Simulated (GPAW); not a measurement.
Entries from a set of simulations; values are calculated unless marked as measured.

**CaC2 (Immm): one start, several treatments of the self-energy**

The structure is orthorhombic, space group Immm (No. 71). The conventional cell has a = 3.790 Å, b = 4.887 Å, c = 5.360 Å, α = 90.00°, β = 90.00°, γ = 90.00°. Nearest to Ca lie 8 C at 2.62 to 2.75 Å. C has 1 C at 1.26 Å and 4 Ca at 2.62 to 2.75 Å nearest. Farther neighbours are not listed.

```xyz
3
Lattice="-1.8949 2.4433 2.6801 1.8949 -2.4433 2.6801 1.8949 2.4433 -2.6801" Properties=species:S:1:pos:R:3 pbc="T T T"
Ca    0.0000    0.0000    0.0000
C     1.8949    1.8141    0.0000
C     0.0000    0.6292    2.6801
```

```
method                                  : DFT, LDA, plane waves, PAW (and 3 further levels or steps)
program                                 : GPAW 26.7.0
settings of one run                     : cutoff 600 eV, GPAW PAW setups 1.2.1 data release, 4×4×4 k-mesh, nbands 238
cost                                    : 6 runs, 5.7 min in all on 4 MPI ranks of Arm Neoverse V2, shared host (the runs of this entry)
notes                                   : The cell and positions are those that the Materials Project relaxed with its own functionals (PBE, PBE+U or r2SCAN), kept fixed. Bands and cutoff are finite, so the gap is not at the basis limit. The miss can reach some tenths of an eV and take either sign; the mesh is an error of its own. The program warns of a poor linear fit in the extrapolation of some level, so the extrapolated values are rough. The 4×4×4 mesh is coarse for this cell, which bears on the long-range parts of exchange and screening.
G0W0, Godby-Needs plasmon pole          : 4.510 eV
one-shot HSE06                          : 3.886 eV
G0W0, extrapolated in the cutoff        : 4.748 eV
one-shot PBE0                           : 4.618 eV
G0W0, full frequency, Hilbert transform : 4.453 eV
known limits                            : not at the basis limit; coarse k mesh
```

One-shot HSE06: −0.624 eV against G0W0, Godby-Needs plasmon pole. G0W0, extrapolated in the cutoff: +0.238 eV against G0W0, Godby-Needs plasmon pole, at other bands or cutoff, so not like for like.

[Paths, hosts, dates, memory and timing lines, banners, echoed tables and standing remarks are left out of the program output.]

[Logs are printed without paths, hosts, clocks, repeated set-up lines and the standing remarks that a program may print on its own settings, such as how far it seeks lower states.]

[Runs of the session that timed out or met a known fault of the program may be left out.]

[Hosts, paths, dates, database ids (printed as entryN), source tags and the programs' standing remarks are cut or masked in the printed files.]
